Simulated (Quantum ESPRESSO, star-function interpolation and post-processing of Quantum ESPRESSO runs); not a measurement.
# Hole conductivity per relaxation time and mobility in p-type rutile TiO₂ from the valence-band masses

Rutile TiO₂ normally conducts by electrons, so its hole conduction is a question for anyone who wants a p-type oxide layer or follows photogenerated holes to a surface. The band structure fixes the conductivity divided by the relaxation time, along and across the tetragonal $c$ axis. A mobility follows only once a relaxation time has been chosen.

The starting structure of one or more of the runs came from the Crystallography Open Database; the cell was held at its measured size. Masses are in units of $m_0$. The pairs $(m_l, m_t)$ and $(m_z, m_x)$ describe the same valley and differ by about one per cent or less.

| quantity | symbol | value | unit | origin |
| --- | --- | --- | --- | --- |
| temperature | $T$ | 300 | K | chosen condition |
| hole density | $p$ | 1.00×10¹⁷ | cm⁻³ | chosen condition |
| relaxation time | $\tau$ | 5 | fs | chosen condition |
| longitudinal mass of the valence valley at the Γ point | $m_l$ | 4.22 | m₀ | computed [1] |
| transverse mass (twofold) of the valence valley at the Γ point | $m_t$ | 2.49 | m₀ | computed [1] |
| number of equivalent valleys | $g$ | 1 | – | computed [1] |
| mass along the Cartesian x axis (in the basal plane for uniaxial crystals) | $m_x$ | 2.48 | m₀ | computed [1] |
| mass along the Cartesian z axis (the c axis) | $m_z$ | 4.25 | m₀ | computed [1] |
| fundamental gap, direct, from the Γ point to the Γ point (context) | $E_g$ | 1.84 | eV | computed [1] |
| measured gap of the crystal, as context (experimental band gap, quoted) | $E_g^{exp}$ | 3.03 | eV | measured [2] |

[1] Computed: Quantum ESPRESSO 7.5, DFT LDA, scalar-relativistic, plane waves, PseudoDojo norm-conserving pseudopotentials.

[2] Measured: "Polaron-induced phonon localization and stiffening in rutile TiO$_2$" (2016, arXiv:1612.05679); literature value quoted in passing in the theory discussion; measurement method and temperature not stated.

Constants: $m_0$ = 9.1094×10⁻³¹ kg; $e$ = 1.6022×10⁻¹⁹ C.

## A student's solution

> The valley is an ellipsoid, so I take the harmonic mean of its masses:
>
> $$m_c=\frac{3}{1/4.22+2/2.49}=2.88\,m_0$$
>
> For a free-electron mass the conductivity per relaxation time is
>
> $$\frac{ne^2}{m_0}=\frac{1.000\times10^{17}\times(1.6022\times10^{-19})^2}{9.1094\times10^{-31}}=2.818\times10^{9}\ \mathrm{1/(\Omega\,m\,s)}$$
>
> Dividing by 2.88 gives $\bar\sigma/\tau=9.78\times10^{8}\ \mathrm{1/(\Omega\,m\,s)}$. With $\tau=5$ fs the resistivity is $2.04\times10^{7}\ \Omega\,$cm.

## Tutor's comment: the density is in the wrong unit

The choice of mean is right. The error is in the second line, where the density was left in cm⁻³ while charge and mass are in SI units. The unit $\mathrm{1/(\Omega\,m\,s)}$ equals $\mathrm{C^2/(kg\,m^3)}$, so the density must be in m⁻³, a factor of $10^6$ larger. The resistivity should have raised suspicion: tens of megaohm centimetres is a million times too large for this doping.

## From the Boltzmann equation to the inverse mass

Let $\varepsilon(\mathbf k)$ be the hole energy, counted downward from the valence-band edge, and $v_a=(1/\hbar)\,\partial\varepsilon/\partial k_a$ the hole velocity. In a steady, uniform field $\mathbf F$, with one constant relaxation time for all holes,

$$\frac{e}{\hbar}\mathbf F\cdot\nabla_{\mathbf k}f=-\frac{f-f_0}{\tau}$$

To first order in the field, $f$ on the left is replaced by the Fermi function $f_0$. Since $\nabla_{\mathbf k}f_0=\hbar\mathbf v\,\partial f_0/\partial\varepsilon$,

$$f-f_0=e\tau\,\mathbf F\cdot\mathbf v\left(-\frac{\partial f_0}{\partial\varepsilon}\right)$$

The current is $e\mathbf v$ summed over states, with a factor 2 for spin:

$$\sigma_{ab}=2e^2\tau\int\frac{d^3k}{(2\pi)^3}\,v_av_b\left(-\frac{\partial f_0}{\partial\varepsilon}\right)$$

Now $v_b(-\partial f_0/\partial\varepsilon)=-(1/\hbar)\,\partial f_0/\partial k_b$. Integration by parts over the Brillouin zone leaves no boundary term, because $v_af_0$ is periodic:

$$\sigma_{ab}=2e^2\tau\int\frac{d^3k}{(2\pi)^3}\,f_0\,\frac{1}{\hbar^2}\frac{\partial^2\varepsilon}{\partial k_a\partial k_b}$$

The next approximation is a parabolic valley, $\varepsilon=\tfrac12\hbar^2\sum_i k_i^2/m_i$. Its second derivative is constant and leaves the integral. What remains, $2\int f_0\,d^3k/(2\pi)^3$, is the number of holes per volume in the valley, so

$$\sigma_{ab}=n_{\text{valley}}\,e^2\tau\left(\frac1m\right)_{ab}$$

at any degeneracy. With $g$ equivalent valleys each holds $n/g$ carriers, and the inverse-mass tensors are averaged. Their traces are equal, so one third of the trace of $\sigma$ is always

$$\bar\sigma=\frac{ne^2\tau}{m_c},\qquad \frac1{m_c}=\frac13\left(\frac1{m_1}+\frac1{m_2}+\frac1{m_3}\right)$$

Here $n=p$ and $g=1$. The single valley at Γ keeps its full anisotropy, with $\sigma_{xx}/\tau=ne^2/m_x$ and $\sigma_{zz}/\tau=ne^2/m_z$.

## The working redone

The conductivity mass stands as the student found it:

$$m_c=\frac{3}{1/4.22+2/2.49}=2.88\,m_0$$

The density-of-states mass is a different mean. An energy surface has semi-axes proportional to $\sqrt{m_i}$, so the states it encloses go as $(m_lm_t^2)^{1/2}=m_d^{3/2}$:

$$m_d=(4.22\times2.49^2)^{1/3}=2.97\,m_0$$

This mass sets the chemical potential, but at a given hole density it doesn't enter $\sigma$.

With the density in m⁻³,

$$\frac{ne^2}{m_0}=\frac{1.000\times10^{17}\times10^{6}\times(1.6022\times10^{-19})^2}{9.1094\times10^{-31}}=2.818\times10^{15}\ \mathrm{1/(\Omega\,m\,s)}$$

The mean and the two components follow, in the same unit:

$$\frac{\bar\sigma}{\tau}=\frac{2.818\times10^{15}}{2.88}=9.78\times10^{14}$$

$$\frac{\sigma_{xx}}{\tau}=\frac{2.818\times10^{15}}{2.48}=1.14\times10^{15},\qquad \frac{\sigma_{zz}}{\tau}=\frac{2.818\times10^{15}}{4.25}=6.63\times10^{14}$$

Holes therefore move more easily across the $c$ axis than along it:

$$\frac{\sigma_{xx}}{\sigma_{zz}}=\frac{m_z}{m_x}=\frac{4.25}{2.48}=1.71$$

## Mobility and resistivity at 5 fs

$$\mu=\frac{e\tau}{m_c}=\frac{1.6022\times10^{-19}\times5\times10^{-15}}{2.88\times9.1094\times10^{-31}}\times10^4=\frac{8.011\times10^{-34}}{2.624\times10^{-30}}\times10^4=3.05\ \mathrm{cm^2/(V\,s)}$$

The factor $10^4$ converts m² to cm². The resistivity, with a factor 100 from Ω m to Ω cm, is

$$\rho=\frac{100}{9.78\times10^{14}\times5\times10^{-15}}=20.4\ \Omega\,\mathrm{cm}$$

The chosen time strains the model. The level broadening $\hbar/\tau$ is roughly 0.1 eV, several times the thermal energy of roughly 0.03 eV, so a hole is scattered too often for its band energy to be well defined. The mobility is a conversion of the assumed $\tau$, not a prediction for a sample. Real scattering can also depend on direction, so a measured mobility need not show the anisotropy of the masses.

| step | symbol | value | unit |
| --- | --- | --- | --- |
| conductivity mass | $m_c$ | 2.88 | m₀ |
| density-of-states mass of one valley, for contrast | $m_d$ | 2.97 | m₀ |
| conductivity per relaxation time for a free-electron mass | $ne^2/m_0$ | 2.818×10¹⁵ | 1/(Ω m s) |
| mean conductivity per relaxation time | $\bar\sigma/\tau$ | 9.78×10¹⁴ | 1/(Ω m s) |
| σ_xx/τ | $\sigma_{xx}/\tau$ | 1.14×10¹⁵ | 1/(Ω m s) |
| σ_zz/τ | $\sigma_{zz}/\tau$ | 6.63×10¹⁴ | 1/(Ω m s) |
| anisotropy of the conductivity | $\sigma_{xx}/\sigma_{zz}$ | 1.71 | – |
| mobility at the chosen relaxation time | $\mu$ | 3.05 | cm²/(V s) |
| resistivity at the chosen relaxation time | $\rho$ | 20.4 | Ω cm |

## Against the full bands

The reference is a computed one: Boltzmann transport over the full interpolated bands, at constant relaxation time.

| quantity | estimate | reference | unit | estimate less reference |
| --- | --- | --- | --- | --- |
| mean of the diagonal of σ/τ | 9.78×10¹⁴ | 1.29×10¹⁵ (a) | 1/(Ω m s) | −3.12×10¹⁴ (−24 %) |
| σ_xx/τ | 1.14×10¹⁵ | 1.45×10¹⁵ (a) | 1/(Ω m s) | −3.10×10¹⁴ (−21 %) |
| σ_zz/τ | 6.63×10¹⁴ | 9.61×10¹⁴ (a) | 1/(Ω m s) | −2.98×10¹⁴ (−31 %) |
| anisotropy σ_xx/σ_zz | 1.71 | 1.51 (a) | – | +0.200 (+13.2 %) |

(a) Full calculation: star-function interpolation and post-processing of Quantum ESPRESSO runs, DFT LDA, scalar-relativistic, plane waves, PseudoDojo norm-conserving pseudopotentials.

The masses give too little conductivity: 24 % too little in the mean and 31 % along $c$. Both calculations use the same Kohn–Sham bands, unchanged by doping, so neither the functional nor the dopants can explain the gap between them. A wrong hole count in the reference would multiply both components alike, yet the reference exceeds the estimate by a factor of 1.27 across the axis and 1.45 along it. That cannot be the whole cause.

Holes in other places of the band structure are not the cause either. No further valley of this valence band was found near the edge, and the next bands at Γ lie nearly half an electronvolt below it, far too deep to hold a noticeable share of the holes at 300 K. What remains is the shape of the top band itself. If it grows lighter a little way down from the edge, the full bands conduct better than the masses at Γ suggest. That would have the right sign, but the masses at Γ alone cannot show it.

The reference has its own weak point. At 300 K holes this heavy spread over roughly 0.1 to 0.2 Å⁻¹ around Γ, about the spacing of the 10 × 10 × 14 mesh on which the bands were computed. The 55 × 55 × 90 points used for transport are finer, but they inherit the curvature that the interpolation draws between those few computed points. The resulting error could have either sign. Repeating the interpolation from a denser computed mesh would show whether the excess belongs to the bands or to the interpolation. If it belongs to the bands, the mobility at 5 fs rises in the same proportion as the mean conductivity, to roughly 4 cm²/(V s).

Wall times in the study that this comes from, which may hold more runs than are used here (Quantum ESPRESSO's pw.x, LDA, TiO2, 6 atoms, cutoff 84 Ry), all on 4 MPI ranks of Arm Neoverse V1, shared host:

| run | k-mesh | dense mesh | wall time |
| --- | --- | --- | --- |
| SCF | 6×6×10 | – | 1.8 min |
| states at fixed density | 10×10×14 | 10×10×14 | 79 s |
| bands at fixed density | – | – | 95 s |

Each time is that of one step. Some steps read the files of earlier runs, which need not all be listed here.
